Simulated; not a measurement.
# Preparing ZrO2 (P2_1/c) as a host crystal, part 2 of 2

Aim: the runs on the perfect crystal ZrO2 (P2_1/c) that a defect calculation needs first.

Plane-wave PAW DFT, PBEsol; relaxation of the host's cell and atoms; PAW set soft_1 (the session's first sound run).

So far. Step 3 (Dielectric tensors of the host): The principal values of the electronic dielectric tensor are 5.00, 5.46 and 5.47. The principal values of the static dielectric tensor are 16.87, 21.49 and 23.57.

## (4) Defect free supercell relaxed in its symmetry

This cell, the one that will hold the defects, is built from the relaxed host. Its coarser k-points can move the atoms a little, so it is relaxed from the symmetric sites, as the reference for the test of stability.

This step: plane-wave PAW DFT, PBEsol; relaxation of the defect-free supercell in its symmetry; PAW set soft_1.

System of this step: ZrO2 (P2_1/c). The cell holds 192 atoms: 64 Zr and 128 O. Its edges and angles: a = 14.860 Å, b = 13.458 Å, c = 14.622 Å, α = 63.7°, β = 65.4°, γ = 61.9°.

pristine.symmetric/input.yaml reads:

```yaml
crystal:
  lattice:
    - [-1.7533992534, 10.4224558418, 10.4458632085]
    - [8.5024173792, 0.0, 10.4316382083]
    - [10.2558166326, 10.4224558418, -0.0142250002]
  atoms:
    - { symbol: Zr, position: [0.0061016193, 0.3891615464, 0.4722625668] }
    - { symbol: Zr, position: [0.2561016193, 0.1391615464, 0.2222625668] }
    - { symbol: Zr, position: [0.0277374332, 0.1175257324, 0.2438983807] }
    - { symbol: Zr, position: [0.2777374332, 0.3675257324, 0.4938983807] }
    - { symbol: Zr, position: [0.2222625668, 0.1324742676, 0.0061016193] }
    - { symbol: Zr, position: [0.4722625668, 0.3824742676, 0.2561016193] }
    - { symbol: Zr, position: [0.2438983807, 0.3608384536, 0.2777374332] }
    - { symbol: Zr, position: [0.4938983807, 0.1108384536, 0.0277374332] }
    - { symbol: O, position: [0.2337233564, 0.1869501572, 0.3480389086] }
    - { symbol: O, position: [0.4837233564, 0.4369501572, 0.0980389086] }
    - { symbol: O, position: [0.1519610914, 0.0187124221, 0.0162766436] }
    - { symbol: O, position: [0.4019610914, 0.2687124221, 0.2662766436] }
    - { symbol: O, position: [0.1817166488, 0.3285270194, 0.4471423734] }
    - { symbol: O, position: [0.4317166488, 0.0785270194, 0.1971423734] }
    - { symbol: O, position: [0.1971423734, 0.0426139584, 0.1817166488] }
    - { symbol: O, position: [0.4471423734, 0.2926139584, 0.4317166488] }
    - { symbol: O, position: [0.0528576267, 0.2073860416, 0.0682833512] }
    - { symbol: O, position: [0.3028576266, 0.4573860416, 0.3182833512] }
    - { symbol: O, position: [0.0682833512, 0.4214729806, 0.3028576266] }
    - { symbol: O, position: [0.3182833512, 0.1714729806, 0.0528576267] }
    - { symbol: O, position: [0.0980389086, 0.2312875779, 0.2337233564] }
    - { symbol: O, position: [0.3480389086, 0.4812875779, 0.4837233564] }
    - { symbol: O, position: [0.0162766436, 0.0630498428, 0.4019610914] }
    - { symbol: O, position: [0.2662766436, 0.3130498428, 0.1519610914] }
    - { symbol: Zr, position: [0.0061016193, 0.3891615464, 0.9722625668] }
    - { symbol: Zr, position: [0.2561016193, 0.1391615464, 0.7222625668] }
    - { symbol: Zr, position: [0.0277374332, 0.1175257324, 0.7438983807] }
    - { symbol: Zr, position: [0.2777374332, 0.3675257324, 0.9938983807] }
    - { symbol: Zr, position: [0.2222625668, 0.1324742676, 0.5061016193] }
    - { symbol: Zr, position: [0.4722625668, 0.3824742676, 0.7561016193] }
[... 156 atom lines left out ...]
    - { symbol: O, position: [0.5682833512, 0.9214729806, 0.8028576266] }
    - { symbol: O, position: [0.8182833512, 0.6714729806, 0.5528576266] }
    - { symbol: O, position: [0.5980389086, 0.7312875779, 0.7337233564] }
    - { symbol: O, position: [0.8480389086, 0.9812875779, 0.9837233564] }
    - { symbol: O, position: [0.5162766436, 0.5630498428, 0.9019610914] }
    - { symbol: O, position: [0.7662766436, 0.8130498428, 0.6519610914] }
basis:
  ecutwfc: 420
  xc_grid: 2
hamiltonian:
  xc: pbesol
  pseudopotentials: { kind: paw, paw: { folder: soft_1 }, xc_functional: pbe }
kpoints:
  mp_grid: { grid: [1, 1, 1] }
scf:
  occupations: { method: fermi_dirac, width: 0.01 }
  max_iter: 100
  lower_state_search: "off"
output:
  forces: true
relax:
  f_tol: 0.015
  max_steps: 60
  escape_saddle: false
checkpoint:
  write: "../pristine.symmetric.run"
  compress: false
  write_wavefunctions: false
  write_every: 100000
```

The run is started by

```sh
$ dft run input.yaml --threads 32 --pin off --max-ram 84787MiB --backend cuda --events-out ev --progress --plain --runs-dir out --max-vram 78GiB
```

Numbers of over 12 decimals in the logs are rounded to 6 here.

What it wrote:

```text
[...]
device memory: the entry about to start is reckoned to put 7.0 GiB on a device that reports 171.3 GiB free (of which the cap on the GPU budget leaves the run 78.0 GiB)
GPU FFT provider: cuFFT
GPU libraries: cuBLAS 13.8.1, cuFFT 12.4.0, cuSOLVER 12.3.2
GPU matrix products: emulated (plane waves: as basis.precision tells), large ones in fixed point in workspaces of 1.00 GiB
Crystal: 192 atoms, lattice volume = 2232.613 Å³
Basis set: ecut = 420 eV, 43657 PW (Γ), exchange–correlation on 200×180×200 points (8 copies of the dense FFT grid, shifted against one another)
Bands: 960, of which v1, the nominal top of the filled ones, is band 768 counted from 1 (767 counted from 0)
Symmetry: 64 space group operations
[...]
k-points: 1
[...]
GPU buffer pool allocated for 900000 grid points (all kernels)
GPU transforms: local potential and band sums: pruned to the plane-wave sphere, on 100×90×100
[...]
SCF iter   1: F=—  HF=-336378.349122 eV  |Δ(HF+E_count)|=         —  Δρ=5.20e-2  dr2=5.50e1  Hψ=3465
[...]
SCF iter   9: F=-336371.501896 eV  HF=-336371.501895 eV  |Δ(HF+E_count)|=   2.22e-5  Δρ=4.92e-6  dr2=5.90e-7  Hψ=2871
SCF 1 converged in 9 iterations: F = -336371.501896 eV  dr2 = 5.90e-7
[...]
relax step   1: F+E_penalty+E_count = -336371.50189558 eV  Δ(F+E_penalty+E_count) = +0.000e0 eV  max|allowed force component| = 4.612e-3 eV/Å  Δτ_max = 0.0000 Å  (9 SCF iters, dr2 threshold 5.63e-6 eV, accepted)
[...]
SCF iter   4: F=-336371.501896 eV  HF=-336371.501896 eV  |Δ(HF+E_count)|=   1.16e-8  Δρ=4.32e-7  dr2=1.89e-9  Hψ=2242
SCF 2 converged in 4 iterations: F = -336371.501896 eV  dr2 = 1.89e-9
relax step   2: F+E_penalty+E_count = -336371.50189568 eV  Δ(F+E_penalty+E_count) = -9.494e-8 eV  max|allowed force component| = 4.603e-3 eV/Å  Δτ_max = 0.0000 Å  (4 SCF iters, accepted)
SCF converged after 4 iterations
Free energy (F): -336371.501896 eV
[...]
Internal energy: -336371.501896 eV  (E = F + TS)
E sigma→0 (E₀):  -336371.501896 eV
Fermi energy:    12.241150 eV
[...]
--- Forces (eV/Å), atoms counted from 1 ---
  atom   1  Zr     0.00167750     0.00162976     0.00318931
  atom   2  Zr     0.00167750     0.00162976     0.00318931
  atom   3  Zr     0.00167750    -0.00162976     0.00318931
  atom   4  Zr     0.00167750    -0.00162976     0.00318931
  atom   5  Zr    -0.00167750     0.00162976    -0.00318931
  atom   6  Zr    -0.00167750     0.00162976    -0.00318931
  [... 186 more lines of this table ...]
  max |Σ_I F_I| component: 6.43e-17 eV/Å
--- Relaxed structure (2 steps of the walk, 2 accepted, 0 SCFs on fresh bases) ---
  F+E_penalty+E_count = -336371.50189568 eV   max|allowed force component| = 4.603e-3 eV/Å
  atoms:
    - { symbol: Zr, position: [0.006102, 0.389162, 0.472263] }
    - { symbol: Zr, position: [0.256102, 0.139162, 0.222263] }
    - { symbol: Zr, position: [0.027737, 0.117526, 0.243898] }
    - { symbol: Zr, position: [0.277737, 0.367526, 0.4938983807] }
    - { symbol: Zr, position: [0.2222625668, 0.132474, 0.006102] }
    - { symbol: Zr, position: [0.472263, 0.382474, 0.2561016193] }
  [... 186 more lines of this table ...]
```

Run time: 3.2 s. Hardware: 1 × NVIDIA GB200 with 32 threads of Arm Neoverse V2, shared host; peak memory 1.3 GiB.

No atom moved by 0.005 Å in the relaxation.

## (5) Defect free supercell relaxed from displaced atoms

This step: plane-wave PAW DFT, PBEsol; relaxation of the defect-free supercell from random displacements, a test of the host's stability; PAW set soft_1.

pristine.rattled/input.yaml, as its differences from pristine.symmetric/input.yaml of step 4:

```diff
@@ -59,6 +59,6 @@
   f_tol: 0.015
-  max_steps: 60
-  escape_saddle: false
+  max_steps: 120
+  random_displacement: { amplitude: 0.06, seed: 2366 }
 checkpoint:
-  write: "../pristine.symmetric.run"
+  write: "../pristine.rattled.run"
   compress: false
```

What it wrote:

```text
[...]
Crystal: 192 atoms, lattice volume = 2232.613 Å³
Basis set: ecut = 420 eV, 43657 PW (Γ), exchange–correlation on 200×180×200 points (8 copies of the dense FFT grid, shifted against one another)
Bands: 960, of which v1, the nominal top of the filled ones, is band 768 counted from 1 (767 counted from 0)
Symmetry: 1 space group operations
k-points: 1
[...]
SCF iter   1: F=—  HF=-336373.611706 eV  |Δ(HF+E_count)|=         —  Δρ=5.28e-2  dr2=5.71e1  Hψ=3461
[...]
SCF iter   2: F=—  HF=-336368.306604 eV  |Δ(HF+E_count)|=    5.31e0  Δρ=3.08e-2  dr2=1.85e1  Hψ=1112
[...]
SCF iter  10: F=-336365.956608 eV  HF=-336365.956608 eV  |Δ(HF+E_count)|=   7.58e-7  Δρ=6.64e-6  dr2=9.85e-7  Hψ=2501
SCF 1 converged in 10 iterations: F = -336365.956608 eV  dr2 = 9.85e-7
[...]
relax step   1: F+E_penalty+E_count = -336365.95660839 eV  Δ(F+E_penalty+E_count) = +0.000e0 eV  max|allowed force component| = 2.335e0 eV/Å  Δτ_max = 0.0000 Å  (10 SCF iters, dr2 threshold 5.63e-6 eV, accepted)
[...]
relax step   2: F+E_penalty+E_count = -336369.72877532 eV  Δ(F+E_penalty+E_count) = -3.772e0 eV  max|allowed force component| = 1.199e0 eV/Å  Δτ_max = 0.1320 Å  (7 SCF iters, dr2 threshold 1.00e-4 eV, accepted)
relax step   3: F+E_penalty+E_count = -336371.49700603 eV  Δ(F+E_penalty+E_count) = -1.768e0 eV  max|allowed force component| = 4.735e-2 eV/Å  Δτ_max = 0.0873 Å  (6 SCF iters, dr2 threshold 8.98e-5 eV, accepted)
relax step   4: F+E_penalty+E_count = -336371.49703666 eV  Δ(F+E_penalty+E_count) = -3.063e-5 eV  max|allowed force component| = 4.746e-2 eV/Å  Δτ_max = 0.0000 Å  (5 SCF iters, accepted)
[...]
SCF iter   1: F=—  HF=-336371.500807 eV  |Δ(HF+E_count)|=         —  Δρ=4.73e-4  dr2=3.19e-3  Hψ=1626
[...]
SCF iter   2: F=—  HF=-336371.500404 eV  |Δ(HF+E_count)|=   4.03e-4  Δρ=2.56e-4  dr2=9.30e-4  Hψ=1104
[...]
SCF iter   7: F=-336371.502182 eV  HF=-336371.502182 eV  |Δ(HF+E_count)|=   5.11e-8  Δρ=9.60e-7  dr2=1.82e-8  Hψ=2628
SCF 5 converged in 7 iterations: F = -336371.502182 eV  dr2 = 1.82e-8
[...]
relax step   5: F+E_penalty+E_count = -336371.50218244 eV  Δ(F+E_penalty+E_count) = -5.146e-3 eV  max|allowed force component| = 4.626e-3 eV/Å  Δτ_max = 0.0132 Å  (7 SCF iters, accepted)
SCF converged after 7 iterations
Free energy (F): -336371.502182 eV
[...]
Internal energy: -336371.502182 eV  (E = F + TS)
E sigma→0 (E₀):  -336371.502182 eV
Fermi energy:    12.239949 eV
[...]
--- Forces (eV/Å), atoms counted from 1 ---
  atom   1  Zr    -0.00046618     0.00277588     0.00210884
  atom   2  Zr    -0.00147867     0.00059913     0.00052454
  atom   3  Zr    -0.00022334     0.00015512     0.00066442
  atom   4  Zr     0.00063176    -0.00299585     0.00275416
  atom   5  Zr     0.00212420     0.00206645     0.00111727
  atom   6  Zr    -0.00426409     0.00025882     0.00223749
  [... 186 more lines of this table ...]
  max |Σ_I F_I| component: 2.17e-5 eV/Å
--- Relaxed structure (5 steps of the walk, 5 accepted, 0 SCFs on fresh bases) ---
  F+E_penalty+E_count = -336371.50218244 eV   max|allowed force component| = 4.626e-3 eV/Å
  atoms:
    - { symbol: Zr, position: [0.006101, 0.389114, 0.472214] }
    - { symbol: Zr, position: [0.256109, 0.139108, 0.222208] }
    - { symbol: Zr, position: [0.027724, 0.117510, 0.243806] }
    - { symbol: Zr, position: [0.277699, 0.367510, 0.493835] }
    - { symbol: Zr, position: [0.222249, 0.132369, 0.006081] }
    - { symbol: Zr, position: [0.472192, 0.382408, 0.256123] }
  [... 186 more lines of this table ...]
```

Elapsed: 8.5 s, on 1 × NVIDIA GB200 with 32 threads; peak memory 1.3 GiB.

Step by step:

| step | energy less that of the first step (eV) | largest force component (eV/Å) |
| --- | --- | --- |
| 1 | 0.0000 | 2.3348 |
| 2 | -3.7722 | 1.1987 |
| 3 | -5.5404 | 0.0474 |
| 4 | -5.5404 | 0.0475 |
| 5 | -5.5456 | 0.0046 |

The relaxation ends 29 meV an atom lower than the displaced start, with a largest force component of 0.0046 eV/Å.

## (6) Host on a dense mesh

This step: plane-wave PAW DFT, PBEsol; single point of the defect-free host, a test of the k-point sampling; PAW set soft_1.

System of this step: ZrO2 (P2_1/c). The structure is monoclinic, space group P2_1/c (No. 14). Conventional cell: a = 5.128 Å, b = 5.211 Å, c = 5.296 Å, α = 90.00°, β = 99.61°, γ = 90.00°. Zr has 7 O at 2.05 to 2.25 Å nearest. Nearest to O lie 3 Zr at 2.05 to 2.15 Å. O has 4 Zr at 2.15 to 2.25 Å nearest. Farther neighbours and most contacts between anions are not listed.

dense/input.yaml reads:

```yaml
crystal:
  lattice:
    - [5.1279083163, 0.0, -0.0071125001]
    - [0.0, 5.2112279209, 0.0]
    - [-0.8766996267, 0.0, 5.2229316043]
  atoms:
    - { symbol: Zr, position: [0.7228482262, 0.956728372, 0.7905263313] }
    - { symbol: Zr, position: [0.7228482262, 0.543271628, 0.2905263313] }
    - { symbol: Zr, position: [0.2771517738, 0.456728372, 0.7094736687] }
    - { symbol: Zr, position: [0.2771517738, 0.043271628, 0.2094736687] }
    - { symbol: O, position: [0.0699781314, 0.1635245298, 0.8413470271] }
    - { symbol: O, position: [0.0699781314, 0.3364754702, 0.3413470271] }
    - { symbol: O, position: [0.5513387855, 0.2577180443, 0.0204873365] }
    - { symbol: O, position: [0.4486612145, 0.7577180443, 0.4795126635] }
    - { symbol: O, position: [0.5513387855, 0.2422819557, 0.5204873365] }
    - { symbol: O, position: [0.4486612145, 0.7422819557, 0.9795126635] }
    - { symbol: O, position: [0.9300218686, 0.6635245298, 0.6586529729] }
    - { symbol: O, position: [0.9300218686, 0.8364754702, 0.1586529729] }
basis:
  ecutwfc: 420
  xc_grid: 2
hamiltonian:
  xc: pbesol
  pseudopotentials: { kind: paw, paw: { folder: soft_1 }, xc_functional: pbe }
kpoints:
  mp_grid: { grid: [6, 6, 6] }
scf:
  occupations: { method: fermi_dirac, width: 0.01 }
  max_iter: 100
  lower_state_search: "off"
checkpoint:
  write: "../dense.run"
  compress: false
  write_wavefunctions: false
  write_every: 100000
```

What it wrote:

```text
[...]
GPU FFT provider: cuFFT
GPU libraries: cuBLAS 13.8.1, cuFFT 12.4.0, cuSOLVER 12.3.2
[...]
Crystal: 12 atoms, lattice volume = 139.538 Å³
Basis set: ecut = 420 eV, 2735 PW (Γ), exchange–correlation on 72×72×72 points (8 copies of the dense FFT grid, shifted against one another)
Bands: 60, of which v1, the nominal top of the filled ones, is band 48 counted from 1 (47 counted from 0)
Symmetry: 4 space group operations
[...]
k-points: 80 of 216
[...]
GPU buffer pool allocated for 46656 grid points (all kernels)
[...]
SCF iter   1: F=—  HF=-21023.644070 eV  |Δ(HF+E_count)|=         —  Δρ=5.20e-2  dr2=3.43e0  Hψ=17641
[...]
SCF iter   9: F=-21023.217648 eV  HF=-21023.217648 eV  |Δ(HF+E_count)|=   1.36e-6  Δρ=4.48e-6  dr2=3.27e-8  Hψ=13022
SCF 1 converged in 9 iterations: F = -21023.217648 eV  dr2 = 3.27e-8
[...]
SCF converged after 9 iterations
Free energy (F): -21023.217648 eV
[...]
Internal energy: -21023.217648 eV  (E = F + TS)
E sigma→0 (E₀):  -21023.217648 eV
Fermi energy:    12.242516 eV
[...]
```

Wall time 1.7 s (1 × NVIDIA GB200 with 32 threads); peak memory 0.95 GiB; 4 s of CPU time.

## (7) Defect free supercell at the zone centre

The supercell is run at the zone centre, to see how far that sampling misses the dense mesh.

System of this step: ZrO2 (P2_1/c). The cell holds 192 atoms: 64 Zr and 128 O. Cell: a = 14.860 Å, b = 13.458 Å, c = 14.622 Å, α = 63.7°, β = 65.4°, γ = 61.9°.

pristine.sampling_gamma/input.yaml, as its differences from pristine.rattled/input.yaml of step 5:

```diff
@@ -55,10 +55,4 @@
   lower_state_search: "off"
-output:
-  forces: true
-relax:
-  f_tol: 0.015
-  max_steps: 120
-  random_displacement: { amplitude: 0.06, seed: 2366 }
 checkpoint:
-  write: "../pristine.rattled.run"
+  write: "../pristine.sampling_gamma.run"
   compress: false
```

What it wrote:

```text
[...]
GPU FFT provider: cuFFT
GPU libraries: cuBLAS 13.8.1, cuFFT 12.4.0, cuSOLVER 12.3.2
[...]
Crystal: 192 atoms, lattice volume = 2232.613 Å³
Basis set: ecut = 420 eV, 43657 PW (Γ), exchange–correlation on 200×180×200 points (8 copies of the dense FFT grid, shifted against one another)
Bands: 960, of which v1, the nominal top of the filled ones, is band 768 counted from 1 (767 counted from 0)
Symmetry: 64 space group operations
[...]
k-points: 1
[...]
GPU buffer pool allocated for 900000 grid points (all kernels)
[...]
SCF iter   1: F=—  HF=-336378.349114 eV  |Δ(HF+E_count)|=         —  Δρ=5.20e-2  dr2=5.50e1  Hψ=3465
[...]
SCF iter  10: F=-336371.501896 eV  HF=-336371.501896 eV  |Δ(HF+E_count)|=   5.03e-7  Δρ=8.10e-7  dr2=1.74e-8  Hψ=2407
SCF 1 converged in 10 iterations: F = -336371.501896 eV  dr2 = 1.74e-8
[...]
SCF converged after 10 iterations
Free energy (F): -336371.501896 eV
[...]
Internal energy: -336371.501896 eV  (E = F + TS)
E sigma→0 (E₀):  -336371.501896 eV
Fermi energy:    12.241154 eV
[...]
```

Elapsed: 2.2 s, on 1 × NVIDIA GB200 with 32 threads; peak memory 1.2 GiB; 4.4 s of CPU time.

## (8) Summary of results

```yaml
primitive_cell_vectors_lengths: 5.128, 5.211, 5.296 Å
electronic_dielectric_constant: principal values (5.00, 5.46, 5.47)
static_dielectric_constant: principal values (16.87, 21.49, 23.57)
gap_on_the_k_mesh_of_the_response_run_pbesol: 3.63 eV
supercell_relaxed_in_its_symmetry_less_the_displaced_and_relaxed_one: 0.000 eV
energy_an_atom_at_the_zone_centre_alone_less_that_on_the_dense_mesh: 0.000 eV
```

Step 5: The energy fell by 5.546 eV from the randomly displaced start; the atoms end within 0.005 Å of the sites as typed. The displaced cell ends within 0.01 eV of the symmetric one relaxed in its symmetry, so no lower structure shows in this supercell. The k-mesh can miss the band edges, so this gap is an upper bound at this level. All at zero temperature.

[Logs are printed without paths, hosts, clocks, repeated set-up lines and the standing remarks that a program may print on its own settings, such as how far it seeks lower states.]

[Hosts, paths, dates, database ids (printed as entryN), source tags and the programs' standing remarks are cut or masked in the printed files.]

[Runs of the host that timed out are not shown.]

[For some hosts the program warned that the k-mesh of the response run may be too coarse for force constants and the static dielectric constant; such warnings are not always shown.]
